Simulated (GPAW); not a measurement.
Two runs on K2S (Fm-3m).

It takes space group Fm-3m (No. 225, cubic). Conventional cell: a = 7.391 Å, b = 7.391 Å, c = 7.391 Å, α = 90.00°, β = 90.00°, γ = 90.00°. K has 4 S at 3.20 Å nearest. Nearest to S lie 8 K at 3.20 Å. Farther neighbours and most contacts between anions are not listed.

```xyz
3
Lattice="0.0000 3.6955 3.6955 3.6955 0.0000 3.6955 3.6955 3.6955 0.0000" Properties=species:S:1:pos:R:3 pbc="T T T"
K     1.8477    1.8477    1.8477
K     5.5432    5.5432    5.5432
S     0.0000    0.0000    0.0000
```

The cell and positions come from the Crystallography Open Database and are kept as given unless a step says otherwise.

The first (GPAW, G0W0 on PBE, PAW, 4×4×4 mesh, 157 bands, screening to 78 eV, Godby-Needs plasmon pole) moved the gap on the mesh from 2.40 eV to 3.88 eV.

**Question.** What gap does the second give (GPAW, one-shot HSE06 on PBE, PAW, 4×4×4 mesh, static)?

3.31 eV, that is −0.58 eV from the first. A hybrid holds a fixed share of exchange, and no screening is computed.

Wall times in the study that this comes from, which may hold more runs than are used here (GPAW, K2S, 3 atoms, cutoff 450 eV), all on 4 MPI ranks of Arm Neoverse V2, shared host:

| run | level | k-mesh | bands | screening cutoff | frequencies | wall time |
| --- | --- | --- | --- | --- | --- | --- |
| SCF | PBE | 6×6×6 | – | – | – | 9.1 s |
| states at fixed density | PBE | 4×4×4 | 349 | – | – | 24 s |
| G0W0 | PBE | 4×4×4 | 157 | 78 eV | plasmon pole | 52 s |
| hybrid levels | HSE06 on PBE | 4×4×4 | – | – | – | 3.2 s |

Each time is that of one step. Some steps read the files of earlier runs, which need not all be listed here.

[Paths, hosts, dates, memory and timing lines, banners, echoed tables and standing remarks are left out of the program output.]

[Logs are printed without paths, hosts, clocks, repeated set-up lines and the standing remarks that a program may print on its own settings, such as how far it seeks lower states.]

[Runs of the session that timed out or met a known fault of the program may be left out.]

[Hosts, paths, dates, database ids (printed as entryN), source tags and the programs' standing remarks are cut or masked in the printed files.]
